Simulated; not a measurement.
**Glassy Al2O3 (180 atoms): from LDA to hybrid functionals**

Wanted: a ladder of functionals for glassy Al2O3 (180 atoms) at one geometry.

Method: Kohn-Sham DFT, PBE, PAW (set soft_2), plane waves.

**Experiments to compare with.** The mean number of oxygen atoms around aluminium in anodized alumina glass was determined from the peak areas of a solid-state aluminium NMR spectrum (“Structure of alumina glass”, 2022, PMC8752723): number of O about Al 4.73.

### Step 1. Set-up

The cell holds 180 atoms: 72 Al and 108 O. Its edges and angles: a = 12.596 Å, b = 12.596 Å, c = 12.596 Å, α = 90.0°, β = 90.0°, γ = 90.0°. 180 atoms (72 Al, 108 O) placed at random at 3.05 g/cm³, melted at 4500 K for 20 ps at fixed volume with the Morse and Coulomb pair potential with partial charges (Pedone, Malavasi, Menziani, Cormack and Segre, J. Phys. Chem. B 110, 11780 (2006)). Quenched from 4500 K to 300 K at 20 K/ps and fixed volume, held 5 ps. The starting density is a measured one.

Before any run, some limits are plain. The quench rate of 20 K/ps far exceeds what a furnace or splat quench reaches, so expect more defects and frozen-in strain than in a real sample. The network of bonds at the start is that of the classical potential that made the cell, and needn't be the one that DFT or experiment would give. Only the Γ point is sampled, in a cell whose shortest periodic width is 13 Å.

### Step 2. Plane-wave single point

The first run fixes the reference, at a cutoff of 420 eV.

Input file input.yaml:

```yaml
crystal:
  lattice:
    - [12.5958, 0.0, 0.0]
    - [0.0, 12.5958, 0.0]
    - [0.0, 0.0, 12.5958]
  atoms:
    - { symbol: Al, position: [0.09844, 0.35257, 0.8387] }
    - { symbol: Al, position: [0.63482, 0.66544, 0.25388] }
    - { symbol: Al, position: [0.86758, 0.36187, 0.7569] }
    - { symbol: Al, position: [0.92127, 0.41456, 0.98736] }
    - { symbol: Al, position: [0.47199, 0.66721, 0.40301] }
    - { symbol: Al, position: [0.22901, 0.5698, 0.77552] }
    - { symbol: Al, position: [0.94924, 0.81588, 0.67912] }
    - { symbol: Al, position: [0.31596, 0.52431, 0.01444] }
    - { symbol: Al, position: [0.53604, 0.65996, 0.96498] }
    - { symbol: Al, position: [0.82184, 0.52958, 0.31438] }
    - { symbol: Al, position: [0.21902, 0.123, 0.81561] }
    - { symbol: Al, position: [0.31332, 0.93582, 0.12234] }
    - { symbol: Al, position: [0.99822, 0.14109, 0.72606] }
    - { symbol: Al, position: [0.1506, 0.92797, 0.95966] }
    - { symbol: Al, position: [0.43311, 0.25217, 0.78411] }
    - { symbol: Al, position: [0.09677, 0.42427, 0.51597] }
    - { symbol: Al, position: [0.44478, 0.07908, 0.53462] }
    - { symbol: Al, position: [0.5131, 0.41166, 0.97793] }
    - { symbol: Al, position: [0.80821, 0.58622, 0.67625] }
    - { symbol: Al, position: [0.92797, 0.06018, 0.47744] }
    - { symbol: Al, position: [0.69168, 0.52859, 0.85164] }
    - { symbol: Al, position: [0.10083, 0.62934, 0.43104] }
    - { symbol: Al, position: [0.6795, 0.186, 0.77958] }
    - { symbol: Al, position: [0.79049, 0.16323, 0.5982] }
    - { symbol: Al, position: [0.58165, 0.85669, 0.10955] }
    - { symbol: Al, position: [0.60167, 0.39572, 0.67707] }
    - { symbol: Al, position: [0.18034, 0.76117, 0.63149] }
    - { symbol: Al, position: [0.91103, 0.93986, 0.89069] }
    - { symbol: Al, position: [0.89529, 0.74541, 0.35128] }
    - { symbol: Al, position: [0.42914, 0.16404, 0.18941] }
    - { symbol: Al, position: [0.89799, 0.29668, 0.4032] }
    - { symbol: Al, position: [0.62329, 0.10449, 0.01572] }
    [... 142 atom lines left out ...]
    - { symbol: O, position: [0.20658, 0.89103, 0.39632] }
    - { symbol: O, position: [0.8942, 0.71165, 0.21624] }
    - { symbol: O, position: [0.4678, 0.84475, 0.19663] }
    - { symbol: O, position: [0.98504, 0.09097, 0.15403] }
    - { symbol: O, position: [0.00287, 0.9348, 0.99709] }
    - { symbol: O, position: [0.06912, 0.8403, 0.60198] }
kpoints:
  mp_grid: { grid: [1, 1, 1] }
hamiltonian:
  xc: pbe
scf:
  occupations: { method: fixed }
output:
  forces: true
  stress: true
  populations: true
  dos:
    method: { smearing: { sigma: 0.08 } }
    de: 0.1
    projected: { site_lists: { Al: [Al], O: [O] } }
  eigenvalues: true
  write_density: true
  write_potential: true
  volumetric_format: npy
```

Launch:

```console
$ dft run input.yaml --threads 4 --pin off --max-ram 8192MiB --backend cpu --events-out ev --progress --plain --runs-dir out
```

Numbers of over 12 decimals in the logs are rounded to 6 here.

Output:

```text
Engine: dft, aarch64-unknown-linux-gnu
Pseudopotentials: kind: paw
Pseudopotential: Al, paw, valence charge 3, recommended cutoff 420 eV (normal), Al.paw
Pseudopotential: O, paw, valence charge 6, recommended cutoff 420 eV (normal), O.paw
Functional definition: PBE
  parameter kappa = 0.804
  parameter beta = 0.066725
  exchange = pbe_x(kappa = kappa, mu = beta*pi^2/3)
  correlation = pbe_c(beta = beta)
Crystal: 180 atoms, lattice volume = 1998.376 Å³
Basis set: ecut = 420 eV, 39127 PW (Γ), exchange–correlation on 180×180×180 points (8 copies of the dense FFT grid, shifted against one another)
Bands: 612, of which v1, the nominal top of the filled ones, is band 432 counted from 1 (431 counted from 0)
Symmetry: 1 space group operations
Space group: P1 (ITA 1), of the structure as read, at distance tolerance 1.3e-4 Å
k-points: 1
Non-local potential: Al, projectors of the file, l = 0: 2, l = 1: 2, l = 2: 1
Non-local potential: O, projectors of the file, l = 0: 2, l = 1: 2, l = 2: 1
PAW form: soft (Blöchl's): semilocal exchange-correlation on the pseudo side does not see the compensation charge
PAW one-centre angular grid: Al, 110 points (default); XC on 64 Gauss nodes
PAW one-centre angular grid: O, 110 points (default); XC on 64 Gauss nodes
Initial density: superposition of atomic densities (neutral atoms: chi_scale 0, normalization atom), corrected by the library's trained network
Initial wavefunctions: pseudopotential atomic-orbital guess
Functional: x = pbe(κ = 0.804, μ = 0.219515), c = pbe(β = 0.066725)
SCF iter   1: F=—  HF=-100217.536547 eV  |F-HF|=—  |Δ(HF+E_count)|=         —  Δρ=2.47e-3  dr2=1.90e-1  ethr=1.77e-3  ⟨swp⟩=5.0  Hψ=2209  notcnv=0  defer=178
preconditioner: auto → Resta (q_TF=auto, 2.372 Å⁻¹)  ε∞=3.5  [insulator: Δε(μ)=3.055 eV  Ē_g=15.563 eV  n_scr=460 (ndim 8)  ℏωp=24.4 eV  f_vac=0.036  ε∞_Penn≈3.5]
SCF iter   2: F=—  HF=-100217.512035 eV  |F-HF|=—  |Δ(HF+E_count)|=   2.45e-2  Δρ=1.35e-3  dr2=4.51e-2  ethr=2.20e-5  ⟨swp⟩=2.0  Hψ=1138  notcnv=0  defer=178
SCF iter   3: F=—  HF=-100217.513567 eV  |F-HF|=—  |Δ(HF+E_count)|=   1.53e-3  Δρ=5.97e-4  dr2=1.21e-2  ethr=5.22e-6  ⟨swp⟩=3.0  Hψ=783  notcnv=0  defer=178
SCF iter   4: F=—  HF=-100217.512651 eV  |F-HF|=—  |Δ(HF+E_count)|=   9.16e-4  Δρ=1.84e-4  dr2=7.11e-4  ethr=1.40e-6  ⟨swp⟩=3.0  Hψ=786  notcnv=0  defer=178
SCF iter   5: F=—  HF=-100217.512794 eV  |F-HF|=—  |Δ(HF+E_count)|=   1.44e-4  Δρ=1.28e-4  dr2=2.55e-4  ethr=8.23e-8  ⟨swp⟩=2.0  Hψ=827  notcnv=0  defer=178
SCF iter   6: F=—  HF=-100217.512761 eV  |F-HF|=—  |Δ(HF+E_count)|=   3.34e-5  Δρ=2.56e-5  dr2=1.38e-5  ethr=2.96e-8  ⟨swp⟩=2.0  Hψ=817  notcnv=0  defer=174
SCF iter   7: F=—  HF=-100217.512956 eV  |F-HF|=—  |Δ(HF+E_count)|=   1.95e-4  Δρ=1.21e-5  dr2=2.46e-6  ethr=1.59e-9  ⟨swp⟩=2.0  Hψ=1044  notcnv=0  defer=173
SCF iter   8: F=—  HF=-100217.512957 eV  |F-HF|=—  |Δ(HF+E_count)|=   1.66e-6  Δρ=6.90e-6  dr2=7.90e-7  ethr=2.85e-10  ⟨swp⟩=2.0  Hψ=870  notcnv=0  defer=173
SCF iter   9: F=-100217.512958 eV  HF=-100217.512958 eV  |F-HF|=2.61e-8  |Δ(HF+E_count)|=   1.66e-7  Δρ=1.59e-6  dr2=4.67e-8  ethr=1.16e-11  ⟨swp⟩=19.0  Hψ=5697  notcnv=0
SCF 1 converged in 9 iterations: F = -100217.512958 eV  dr2 = 4.67e-8
  greatest PAW one-centre occupation: 0.866 electrons in one spin orbital (limit 2), on the O atom at site 136 (counted from 0), in its partial waves of l = 0
SCF converged after 9 iterations
Free energy (F): -100217.512958 eV
Harris-Foulkes:  -100217.512958 eV  (|F-HF|=2.61e-8)
Internal energy: -100217.512958 eV  (E = F + TS)
E sigma→0 (E₀):  -100217.512958 eV
Fermi energy:    5.610598 eV
--- Per-component energies (eV) ---
  E_band       = -1462.597001
  E_kinetic    = 21101.223252
  E_local      = -47038.917965  (includes V_loc(G=0)·N_el)
  E_nonlocal   = 5891.911849
  E_hartree    = 17610.982560
  E_xc         = -10959.692034
  E_vxc        = -12422.838902  (∫ρ·V_xc dr)
  E_paw        = -50809.076073  (= ΣΔE_a)
  E_vpaw       = -4216.198937  (= ΣTr[D̂ρ^β])
  E_aug_tail   = 0.272597  (compensation charges beyond the density's cutoff)
  E_ewald      = -36014.217144
  E_smearing   = -0.000000  (= −TS)
  E_closure    = -0.000000  (closes the sum)
  Σ components = -100217.512958   (vs F -100217.512958, Δ=0.00e0)
--- Forces (eV/Å), atoms counted from 1 ---
  atom   1  Al     2.01038069    -0.39720642     1.08993734
  atom   2  Al    -0.01710734    -0.45553748    -1.67256242
  atom   3  Al     0.30941981     0.44310953     1.32543078
  atom   4  Al    -0.37880731    -0.09418932     0.60605393
  atom   5  Al    -0.64967543    -0.94997082     0.39307700
  atom   6  Al     0.19240355     0.37041738     1.52992789
  atom   7  Al     1.29491119    -0.58785720     0.79038512
  atom   8  Al    -2.47196989     0.70371744     0.99469664
  atom   9  Al     0.82625993    -0.32400736    -0.98997290
  atom  10  Al    -0.18235556     0.95566925     1.34729500
  atom  11  Al     1.12394229    -1.32168750     0.24163163
  atom  12  Al    -0.74605726    -0.62560025    -1.70543497
  atom  13  Al     0.65844723     1.02729534     0.38094760
  atom  14  Al    -2.97312637    -1.36769325     1.56833231
[...]
atom 179  O      0.84670538    -0.26924506    -0.33338276
  atom 180  O     -0.34163893    -0.17906227     0.23737273
  max |Σ_I F_I| component: 1.40e-4 eV/Å
--- Stress (GPa, compression-positive) ---
        6.598074      -0.665488       1.319939
       -0.665479       4.071692      -0.212213
        1.319938      -0.212223       2.655861
  P = ⅓ Tr σ = 4.4419 GPa (44.419 kbar)
--- Band table (eV) ---
  k-point 0: bands = ["-14.3226", "-14.1223", "-14.0723", "-14.0023", [... 596 levels ...], "16.1363", "16.1575", "16.1961", "16.2125", "16.2317", "16.2451", "16.2631", "16.3129", "16.3520", "16.3823", "16.3921", "16.4199"]
--- Löwdin populations: 180 sites ---
  site symbol       q [e]
     0     Al      1.5955
     1     Al      1.6032
     2     Al      1.6416
[...]
179      O      6.8432
  spilling = 0.008376 (of n_electrons = 864.000000)
```

Wall time 53 s (4 threads of Arm Neoverse V2, shared host); peak memory 3.1 GiB.

The run gave:

| Quantity | Value |
| --- | --- |
| free energy | -100217.5130 eV |
| free energy per atom | -556.7640 eV/atom |
| SCF cycles | 9 |
| pressure | 4.442 GPa |
| r.m.s. force component | 0.9606 eV/Å |
| longest force | 3.779 eV/Å |
| Fermi energy | 5.611 eV |
| gap (highest filled to lowest empty level) | 2.901 eV |
| spilling of the projection | 0.008376 |

The r.m.s. force component of 0.96 eV/Å and the pressure of 4.4 GPa set the scale for the differences below.

### Step 3. Functional HSE06

HSE06 mixes in a quarter of exact exchange at short range, which counters self-interaction, at a higher cost.

This step: Kohn-Sham DFT, HSE06, PAW (set soft_2), plane waves.

Edit input.yaml of step 2 so:

```diff
@@ -10,3 +10,3 @@
 hamiltonian:
-  xc: pbe
+  xc: hse06
 scf:
@@ -22,4 +22 @@
   eigenvalues: true
-  write_density: true
-  write_potential: true
-  volumetric_format: npy
```

Output:

```text
Warning: output.stress: scf.convergence.dr2_threshold = 1e-7 eV (the SCF's general default) is looser than the 1.6e-9 eV advised for a printed stress (1e-10 eV for each atom of the cell: 180, of which 16 are counted). What an SCF threshold leaves in a stress goes as its square root, and in the free energy as the threshold itself, and one threshold admits the most on a small cell: [...]
Warning: output.stress: scf.exx.energy_threshold = 1e-6 eV is looser than the 1.6e-7 eV advised for a stress under a hybrid functional (1e-8 eV for each atom of the cell: 180, of which 16 are counted). Every SCF of the exchange loop can meet its threshold on dr2 while the loop round them stops early: [...]
[...]
davidson cushion auto → on  (no smearing: the cushion is to keep the highest requested band from converging to the state above it; pin scf.eigensolver.cushion to override)
Crystal: 180 atoms, lattice volume = 1998.376 Å³
Basis set: ecut = 420 eV, 39127 PW (Γ), exchange–correlation on 180×180×180 points (8 copies of the dense FFT grid, shifted against one another)
Bands: 612, of which v1, the nominal top of the filled ones, is band 432 counted from 1 (431 counted from 0)
Symmetry: 1 space group operations
[...]
k-points: 1
[...]
SCF iter   1: F=—  HF=-100217.393271 eV  |F-HF|=—  |Δ(HF+E_count)|=         —  Δρ=2.58e-3  dr2=1.98e-1  ethr=1.77e-3  ⟨swp⟩=10.0  Hψ=3475  notcnv=0
[...]
SCF iter   4: F=—  HF=-100217.417010 eV  |F-HF|=—  |Δ(HF+E_count)|=   6.40e-3  Δρ=3.30e-4  dr2=1.53e-3  ethr=6.75e-7  ⟨swp⟩=4.0  Hψ=1806  notcnv=0
SCF iter   5: F=-100217.417373 eV  HF=-100217.417324 eV  |F-HF|=4.88e-5  |Δ(HF+E_count)|=   3.14e-4  Δρ=9.93e-5  dr2=1.06e-4  ethr=1.77e-7  ⟨swp⟩=4.0  Hψ=1666  notcnv=0
SCF 1 stopped early in 5 iterations: F = -100217.417373 eV  dr2 = 1.06e-4
[...]
Exchange kernel: α = 0.2500, screened, ω = 0.2079 Å⁻¹, Wigner–Seitz truncation, v(0) = 993.4822 eV·Å³, q-mesh 1×1×1, nearest image of the exchange supercell L = 12.60 Å, pair-density grid 64×64×64, without the augmentation charges, whose exchange is taken in its separable form (sized by the pseudopotential files, [...]
Frozen-core exchange: fock
SCF iter   1: F=—  HF=-100237.454869 eV  |F-HF|=—  |Δ(HF+E_count)|=         —  Δρ=6.85e-3  dr2=6.65e-1  ethr=1.23e-7  ⟨swp⟩=13.0  Hψ=4434  notcnv=0
[...]
SCF iter   7: F=—  HF=-100237.177644 eV  |F-HF|=—  |Δ(HF+E_count)|=   1.42e-6  Δρ=6.24e-6  dr2=3.50e-7  ethr=9.33e-10  ⟨swp⟩=3.0  Hψ=1623  notcnv=0
SCF iter   8: F=-100237.177644 eV  HF=-100237.177644 eV  |F-HF|=1.73e-7  |Δ(HF+E_count)|=   1.89e-7  Δρ=2.08e-6  dr2=3.77e-8  ethr=4.05e-11  ⟨swp⟩=4.0  Hψ=1860  notcnv=0
SCF 2 converged in 8 iterations: F = -100237.177644 eV  dr2 = 3.77e-8
  Residual-converged pass: ⟨swp⟩=2.0  Hψ=1167  notcnv=0  max |occ|·‖R‖ = 2.2e-6 eV (tolerance 6.7e-6 eV)  dr2=3.82e-8  dr2_onsite=3.58e-9  max |Δocc| = 0.0e0
[...]
hybrid outer 1: dexx = +2.647e-1 eV, tail = 2.65e-1 eV
[...]
Frozen-core exchange: fock
SCF iter   1: F=—  HF=-100237.468808 eV  |F-HF|=—  |Δ(HF+E_count)|=         —  Δρ=6.17e-4  dr2=7.56e-3  ethr=6.13e-6  ⟨swp⟩=4.0  Hψ=1964  notcnv=0
[...]
SCF iter   5: F=—  HF=-100237.466629 eV  |F-HF|=—  |Δ(HF+E_count)|=   3.71e-7  Δρ=2.22e-6  dr2=7.19e-8  ethr=2.23e-10  ⟨swp⟩=3.0  Hψ=1649  notcnv=0
SCF iter   6: F=-100237.466629 eV  HF=-100237.466629 eV  |F-HF|=6.93e-9  |Δ(HF+E_count)|=   1.65e-8  Δρ=8.63e-7  dr2=1.02e-8  ethr=8.33e-12  ⟨swp⟩=4.0  Hψ=1909  notcnv=0
SCF 3 converged in 6 iterations: F = -100237.466629 eV  dr2 = 1.02e-8
[...]
hybrid outer 2: dexx = +2.405e-3 eV, tail = 2.41e-3 eV, Δε = 8.82e-3 eV (about 2.18e-3 eV left of the loop's levels), ΔF = 2.41e-2 eV/Å (tail 9.62e-2)
[...]
Frozen-core exchange: fock
SCF iter   1: F=—  HF=-100237.469315 eV  |F-HF|=—  |Δ(HF+E_count)|=         —  Δρ=7.09e-5  dr2=1.06e-4  ethr=5.57e-8  ⟨swp⟩=5.0  Hψ=2077  notcnv=0
[...]
SCF iter   2: F=-100237.469286 eV  HF=-100237.469286 eV  |F-HF|=4.97e-8  |Δ(HF+E_count)|=   2.95e-5  Δρ=3.61e-6  dr2=9.22e-8  ethr=1.23e-8  ⟨swp⟩=2.0  Hψ=2771  notcnv=0
SCF 4 converged in 2 iterations: F = -100237.469286 eV  dr2 = 9.22e-8
[...]
Frozen-core exchange: fock
SCF iter   1: F=—  HF=-100237.469317 eV  |F-HF|=—  |Δ(HF+E_count)|=         —  Δρ=1.05e-5  dr2=1.49e-6  ethr=6.40e-10  ⟨swp⟩=10.0  Hψ=2236  notcnv=0
[...]
SCF iter   2: F=-100237.469317 eV  HF=-100237.469317 eV  |F-HF|=4.34e-9  |Δ(HF+E_count)|=   5.36e-7  Δρ=2.67e-6  dr2=3.38e-8  ethr=1.73e-10  ⟨swp⟩=3.0  Hψ=1467  notcnv=0
SCF 5 converged in 2 iterations: F = -100237.469317 eV  dr2 = 3.38e-8
[...]
Frozen-core exchange: fock
SCF iter   1: F=—  HF=-100237.469317 eV  |F-HF|=—  |Δ(HF+E_count)|=         —  Δρ=3.56e-6  dr2=6.88e-8  ethr=9.11e-12  ⟨swp⟩=11.0  Hψ=2416  notcnv=0
[...]
SCF iter   4: F=-100237.469317 eV  HF=-100237.469317 eV  |F-HF|=5.82e-11  |Δ(HF+E_count)|=  8.15e-10  Δρ=7.24e-8  dr2=7.16e-11  ethr=5.15e-12 (applied; sched 1.00e-12)  ⟨swp⟩=2.0  Hψ=1347  notcnv=0
SCF 6 converged in 4 iterations: F = -100237.469317 eV  dr2 = 7.16e-11
[...]
hybrid SCF converged: 5 outer / 22 inner (+5 warm-up), last move |dexx| = 6.23e-9 eV, tail = 3.58e-9 eV
Stability not checked: this state was not tested for a lower state beside it, because the functional holds exact exchange (a hybrid, or Hartree-Fock), whose exchange loop this test does not read (fock_operator; see scf.lower_state_search)
Free energy (F): -100237.469317 eV
Frozen-core exchange: fock
[...]
Internal energy: -100237.469317 eV  (E = F + TS)
E sigma→0 (E₀):  -100237.469317 eV
Fermi energy:    4.391644 eV
[...]
Σ components = -100237.469317   (vs F -100237.469317, Δ=0.00e0)
--- Forces (eV/Å), atoms counted from 1 ---
  atom   1  Al     1.84558772    -0.30669563     1.03545752
  atom   2  Al    -0.09885121    -0.47051855    -1.70371429
  atom   3  Al     0.36885492     0.56325337     1.44651055
  atom   4  Al    -0.43997368    -0.15670332     0.53114253
[...]
atom 180  O     -0.28681801    -0.45246219     0.16818816
  max |Σ_I F_I| component: 9.60e-5 eV/Å
--- Stress (GPa, compression-positive) ---
        0.886040      -0.631664       1.536387
       -0.631657      -1.688037      -0.212131
        1.536387      -0.212139      -2.782373
  P = ⅓ Tr σ = -1.1948 GPa (-11.948 kbar)
--- Band table (eV) ---
[...]
--- Löwdin populations: 180 sites ---
  site symbol       q [e]
     0     Al      1.5404
     1     Al      1.5515
     2     Al      1.5869
[...]
179      O      6.8727
  spilling = 0.008800 (of n_electrons = 864.000000)
```

It took 17 min on 4 threads; peak memory 6.1 GiB.

The program notes that the band table was not solved further than the SCF left it, it cut back its work space to fit the memory limit, the exchange threshold is loose for the stress and the SCF threshold is loose for the stress. Further notices: exchange renewal ram declined; product built on unsolved table.

Forces differ from the reference by 97 meV/Å r.m.s., 10 % of their size; the pressure by -5.6 GPa and the gap by +1.6 eV. It took 17 min and 27 cycles; the reference's time can't be set against it, since the two runs asked for unlike analyses.

Numbers from this run:

```
free energy                                      : -100237.4693 eV
free energy per atom                             : -556.8748 eV/atom
SCF cycles                                       : 27
pressure                                         : -1.195 GPa
r.m.s. force component                           : 0.9572 eV/Å
longest force                                    : 3.743 eV/Å
Fermi energy                                     : 4.392 eV
gap (highest filled to lowest empty level) : 4.548 eV
spilling of the projection                       : 0.0088
```

Length of the force by element and coordination:

| element | coordination | atoms | mean length of the force (eV/Å) | spread | least | most |
| --- | --- | --- | --- | --- | --- | --- |
| Al | all | 72 | 1.66 | 0.695 | 0.294 | 3.62 |
| Al | 4 | 54 | 1.69 | 0.702 | 0.294 | 3.62 |
| Al | 5 | 16 | 1.64 | 0.683 | 0.419 | 2.71 |
| Al | 6 | 2 | 1.25 | 0.343 | 0.904 | 1.59 |
| O | all | 108 | 1.37 | 0.730 | 0.262 | 3.74 |
| O | 2 | 18 | 1.36 | 0.778 | 0.477 | 3.49 |
| O | 3 | 88 | 1.36 | 0.722 | 0.262 | 3.74 |
| O | 4 | 2 | 1.95 | 0.207 | 1.74 | 2.16 |

Löwdin charges by element and coordination (they lack the spilled electrons, 0.042 e an atom on average):

```
element  coordination  atoms  mean charge (e)  spread   least    most
     Al           all     72             1.41  0.0273    1.33    1.46
     Al             4     54             1.42  0.0195    1.38    1.46
     Al             5     16             1.40  0.0249    1.34    1.44
     Al             6      2             1.33  0.0057    1.33    1.34
      O           all    108           -0.873   0.021  -0.926  -0.826
      O             2     18           -0.905  0.0174  -0.926  -0.860
      O             3     88           -0.867  0.0137  -0.904  -0.831
      O             4      2           -0.832  0.0059  -0.838  -0.826
```

Density of states as counts of states in windows of 1 eV (from the Fermi level), total and the larger projections:

```
from (eV)  to (eV)  total    O p  Al p
      -18      -17   17.4    0.1   2.4
      -17      -16    0.8    0.0   0.1
      -16       -9    0.0    0.0   0.0
       -9       -8    0.5    0.4   0.0
       -8       -7   46.9   35.9   3.2
       -7       -6   67.6   52.5   6.6
       -6       -5   82.0   66.0  10.5
       -5       -4  101.7   86.6  10.6
       -4       -3  111.9  100.6   7.7
       -3       -2  113.8  106.8   4.1
       -2       -1   84.4   80.3   2.2
       -1        0   37.6   36.0   0.9
        0        1    1.4    1.3   0.0
        1        4    0.0    0.0   0.0
        4        5    2.0    0.0   0.1
```

The curve was stored every 0.10 eV, coarse against its broadening of 0.08 eV, so these counts are rough.

With fixed occupations the program's Fermi level is the highest filled level; weight inside the gap is the broadening of levels at its edges.

Between -22 and -18 eV lie 198 more states.

The levels nearest the highest filled one (over half full), pooled over k-points and spins:

| level less the highest filled one (eV) | occupation |
| --- | --- |
| -0.485 | 2 |
| -0.467 | 2 |
| -0.414 | 2 |
| -0.394 | 2 |
| -0.235 | 2 |
| 0 | 2 |
| 4.55 | 0 |
| 5.82 | 0 |
| 6.11 | 0 |
| 6.22 | 0 |
| 6.25 | 0 |
| 6.46 | 0 |

(Continued in part 2 of 3.)

[Logs are printed without paths, hosts, clocks, repeated set-up lines and the standing remarks that a program may print on its own settings, such as how far it seeks lower states.]

[Hosts, paths, dates, database ids (printed as entryN), source tags and the programs' standing remarks are cut or masked in the printed files.]
